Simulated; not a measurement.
# Functionals, potentials and the resistivity of CaSn (Cmcm)

Wanted: the spread of λ and resistivity of CaSn (Cmcm) over levels of theory. The first relaxation steps of the session are not shown, so no cell shown is the starting entry, unless a step says so.

Main program and level: unnamed code; DFT PBEsol, scalar-relativistic, plane waves, PAW, in the first sound run; inputs show where later runs differ.

## (1) The cell after earlier relaxation steps

The structure is orthorhombic, space group Cmcm (No. 63). Conventional cell: a = 4.740 Å, b = 11.442 Å, c = 4.328 Å, α = 90.00°, β = 90.00°, γ = 90.00°. Nearest to Ca lie 7 Sn at 3.21 to 3.45 Å. Nearest to Sn lie 2 Sn at 2.91 Å and 7 Ca at 3.21 to 3.45 Å. Farther neighbours are not listed.

As a file:

```cif
data_structure
_symmetry_space_group_name_H-M 'P 1'
_symmetry_Int_Tables_number 1
_cell_length_a 6.1927
_cell_length_b 6.1927
_cell_length_c 4.3277
_cell_angle_alpha 90.000
_cell_angle_beta 90.000
_cell_angle_gamma 134.992
_cell_volume 117.37
loop_
_atom_site_label
_atom_site_type_symbol
_atom_site_fract_x
_atom_site_fract_y
_atom_site_fract_z
_atom_site_occupancy
Ca1 Ca 0.13415 0.86585 0.25000 1
Ca2 Ca 0.86585 0.13415 0.75000 1
Sn3 Sn 0.41483 0.58517 0.25000 1
Sn4 Sn 0.58517 0.41483 0.75000 1
```

## (2) Tight relaxation

Residual forces and stress shift phonon frequencies, so the cell is relaxed again, with tight thresholds and the mesh and smearing of this input. Earlier relaxation steps are not shown.

input.yaml reads:

```yaml
crystal:
  lattice:
    - [2.3702431024, -5.7211693177, 0.0]
    - [2.3702431024, 5.7211693177, 0.0]
    - [0.0, 0.0, 4.3277331066]
  atoms:
    - { symbol: Ca, position: [0.1341539944, 0.8658460056, 0.25] }
    - { symbol: Ca, position: [0.8658460056, 0.1341539944, 0.75] }
    - { symbol: Sn, position: [0.4148272752, 0.5851727248, 0.25] }
    - { symbol: Sn, position: [0.5851727248, 0.4148272752, 0.75] }
kpoints:
  mp_grid: { grid: [6, 6, 6] }
hamiltonian:
  xc: pbesol
scf:
  occupations: { method: methfessel_paxton, width: 0.2 }
output:
  forces: true
  stress: true
  eigenvalues: true
relax:
  adjacent_minimum: "off"
  f_tol: 0.001
  max_steps: 60
  cell: { stress_tol: 0.01 }
```

Launch:

```sh
$ dft run input.yaml --threads 4 --pin off --max-ram 16384MiB --backend cpu --events-out ev --progress --plain --runs-dir out
```

Numbers of over 12 decimals in the logs are rounded to 6 here.

The log of the run:

```text
[the first part of the log is left out]
  E_aug_tail   = -0.000012  (compensation charges beyond the density's cutoff)
  E_ewald      = -3819.549434
  E_core_change = 0.807268  (= ΣΔE_core)
  E_smearing   = -0.001574  (= −TS)
  E_closure    = 0.000000  (closes the sum)
  Σ components = -15489.796985   (vs F -15489.796985, Δ=0.00e0)
--- Forces (eV/Å), atoms counted from 1 ---
  atom   1  Ca     0.00000000     0.00012486     0.00000000
  atom   2  Ca    -0.00000000    -0.00012486    -0.00000000
  atom   3  Sn    -0.00000000    -0.00013396    -0.00000000
  atom   4  Sn     0.00000000     0.00013396     0.00000000
  max |Σ_I F_I| component: 1.73e-18 eV/Å
--- Stress (GPa, compression-positive) ---
       -0.002798       0.000000      -0.000000
        0.000000      -0.001706       0.000000
       -0.000000       0.000000      -0.000219
  P = ⅓ Tr σ = -0.0016 GPa (-0.016 kbar)
--- Band table (eV; the first three rows and the last of 52) ---
  k-point 0: bands = ["-32.5547", "-32.5422", "-13.7400", "-13.6848", "-13.6692", "-13.6447", "-13.6273", "-13.5951", "-12.6618", "-12.5587", "-12.4543", "-12.4494", "-12.4102", "-12.3548", "-12.3540", "-12.3258", "-12.2929", "-12.2661", "-0.8477", "3.0317", "6.1012", "7.1965", "7.5615", "8.7948", "9.3558", "9.5606", "10.8188", "11.5885", "11.6495"]
  k-point 1: bands = ["-32.5536", "-32.5427", "-13.7327", "-13.6882", "-13.6744", "-13.6539", "-13.6309", "-13.6068", "-12.6479", "-12.5406", "-12.4590", "-12.4450", "-12.4159", "-12.3648", "-12.3437", "-12.3282", "-12.2919", "-12.2727", "-0.6173", "2.9472", "6.2829", "6.3159", "7.2507", "8.9706", "9.4721", "9.8884", "10.3957", "10.4938", "11.7196"]
  k-point 2: bands = ["-32.5507", "-32.5444", "-13.7140", "-13.6940", "-13.6856", "-13.6721", "-13.6412", "-13.6311", "-12.6074", "-12.4950", "-12.4932", "-12.4279", "-12.4207", "-12.3941", "-12.3308", "-12.3305", "-12.2900", "-12.2835", "0.0570", "2.2866", "5.7125", "6.6647", "7.4301", "8.3130", "8.3432", "9.2230", "10.5495", "11.2567", "11.9743"]
  k-point 51: bands = ["-32.5472", "-32.5472", "-13.7193", "-13.7193", "-13.6916", "-13.6916", "-13.6233", "-13.6233", "-12.5497", "-12.5497", "-12.4346", "-12.4346", "-12.4261", "-12.4261", "-12.3264", "-12.3264", "-12.2894", "-12.2894", "1.3226", "1.3226", "5.0915", "5.0915", "7.9792", "7.9792", "9.6200", "9.6200", "11.2396", "11.2396", "11.6068"]
--- Relaxed structure (4 steps of the walk, 4 accepted, 1 SCFs on fresh bases) ---
  F+E_penalty+E_count = -15489.79698550 eV   max|allowed force component| = 1.340e-4 eV/Å   (the final SCF, on the basis selected at the relaxed cell)
  cell:  # Å, volume = 117.3824 Å³
    - [2.363729, -5.721421, 0.0]
    - [2.363729, 5.721421, 0.0]
    - [0.0, 0.0, 4.339816]
  atoms:
    - { symbol: Ca, position: [0.134452, 0.865548, 0.25] }
    - { symbol: Ca, position: [0.865548, 0.134452, 0.75] }
    - { symbol: Sn, position: [0.415083, 0.584917, 0.25] }
    - { symbol: Sn, position: [0.584917, 0.415083, 0.75] }
```

Elapsed: 12 s, on 4 threads of Arm Neoverse V2, shared host; peak memory 0.52 GiB.

Step by step:

| step | energy less that of the first step (eV) | largest force component (eV/Å) | pressure (GPa) | volume (Å³) |
| --- | --- | --- | --- | --- |
| 1 | 0.0000 | 0.0105 | 0.01 | 117.37 |
| 2 | -0.0003 | 0.0062 | 0.00 | 117.39 |
| 3 | -0.0003 | 0.0034 | -0.01 | 117.39 |
| 4 | -0.0003 | 0.0001 | 0.00 | 117.38 |
| 5 | -0.0003 | 0.0001 | 0.00 | 117.38 |

The log counts 1 steps on a newly chosen plane-wave basis, not all of them marked here; energy and pressure can jump at such steps.

| conventional cell, symmetrised | before | after | change |
| --- | --- | --- | --- |
| a (Å) | 4.740 | 4.727 | -0.3 % |
| b (Å) | 11.442 | 11.443 | +0.0 % |
| c (Å) | 4.328 | 4.340 | +0.3 % |
| volume (Å³/atom) | 29.34 | 29.35 | +0.0 % |

Final coordinates:

```xyz
4
Lattice="2.3637 -5.7214 0.0000 2.3637 5.7214 0.0000 0.0000 0.0000 4.3398" Properties=species:S:1:pos:R:3 pbc="T T T"
Ca    2.3637    4.1829    1.0850
Ca    2.3637   -4.1829    3.2549
Sn    2.3637    0.9717    1.0850
Sn    2.3637   -0.9717    3.2549
```

This step gave:

| Quantity | Value |
| --- | --- |
| pressure | -0.001574 GPa |
| volume per atom | 29.35 Å³ |
| metallic on mesh | yes |
| gap on the k-mesh | 0 eV |

The largest force is now 1.3e-4 eV/Å and the largest stress component 0.0028 GPa.

## (3) Tight relaxation (LDA, PAW)

The cell is relaxed at this level, with tight thresholds.

This step: DFT LDA, scalar-relativistic, plane waves, PAW.

input.yaml, as its differences from that of step 2:

```diff
@@ -13,3 +13,3 @@
 hamiltonian:
-  xc: pbesol
+  xc: lda
 scf:
```

Total energies of two functionals don't compare.

The log of the run:

```text
[the first part of the log is left out]
  E_aug_tail   = -0.000012  (compensation charges beyond the density's cutoff)
  E_ewald      = -3876.067988
  E_core_change = 1.416128  (= ΣΔE_core)
  E_smearing   = -0.001583  (= −TS)
  E_closure    = 0.000000  (closes the sum)
  Σ components = -15307.248153   (vs F -15307.248153, Δ=0.00e0)
--- Forces (eV/Å), atoms counted from 1 ---
  atom   1  Ca     0.00000000    -0.00007299     0.00000000
  atom   2  Ca     0.00000000     0.00007299     0.00000000
  atom   3  Sn     0.00000000     0.00037017     0.00000000
  atom   4  Sn     0.00000000    -0.00037017     0.00000000
  max |Σ_I F_I| component: 0.00e0 eV/Å
--- Stress (GPa, compression-positive) ---
       -0.000433       0.000000       0.000000
        0.000000      -0.001360       0.000000
        0.000000       0.000000       0.001746
  P = ⅓ Tr σ = -0.0000 GPa (-0.000 kbar)
--- Band table (eV; the first three rows and the last of 52) ---
[...]
--- Relaxed structure (5 steps of the walk, 5 accepted, 1 SCFs on fresh bases) ---
[...]
cell:  # Å, volume = 112.5080 Å³
    - [2.328132, -5.636517, 0.0]
    - [2.328132, 5.636517, 0.0]
    - [0.0, 0.0, 4.286818]
  atoms:
    - { symbol: Ca, position: [0.134267, 0.865733, 0.250000] }
    - { symbol: Ca, position: [0.865733, 0.134267, 0.750000] }
    - { symbol: Sn, position: [0.414625, 0.585375, 0.250000] }
    - { symbol: Sn, position: [0.585375, 0.414625, 0.750000] }
```

The job ended after 13 s (4 threads; peak memory 0.5 GiB).

The steps of the relaxation:

| step | energy less that of the first step (eV) | largest force component (eV/Å) | pressure (GPa) | volume (Å³) |
| --- | --- | --- | --- | --- |
| 1 | 0.0000 | 0.0602 | -1.80 | 117.37 |
| 2 | -0.0270 | 0.0521 | 0.33 | 111.78 |
| 3 | -0.0289 | 0.0142 | -0.02 | 112.55 |
| 4 | -0.0289 | 0.0014 | -0.01 | 112.53 |
| 5 | -0.0289 | 0.0001 | 0.00 | 112.51 |
| 6 | -0.0286 | 0.0004 | 0.00 | 112.51 |

The log counts 1 steps on a newly chosen plane-wave basis, not all of them marked here; energy and pressure can jump at such steps.

| conventional cell, symmetrised | before | after | change |
| --- | --- | --- | --- |
| a (Å) | 4.740 | 4.656 | -1.8 % |
| b (Å) | 11.442 | 11.273 | -1.5 % |
| c (Å) | 4.328 | 4.287 | -0.9 % |
| volume (Å³/atom) | 29.34 | 28.13 | -4.1 % |

This step gave:

| Quantity | Value |
| --- | --- |
| pressure | -1.59e-5 GPa |
| volume per atom | 28.13 Å³ |

The largest force is now 3.7e-4 eV/Å and the largest stress component 0.0017 GPa, small enough for phonons.

(Continued in part 2 of 4.)

[Logs are printed without paths, hosts, clocks, repeated set-up lines and the standing remarks that a program may print on its own settings, such as how far it seeks lower states.]

[Hosts, paths, dates, database ids (printed as entryN), source tags and the programs' standing remarks are cut or masked in the printed files.]
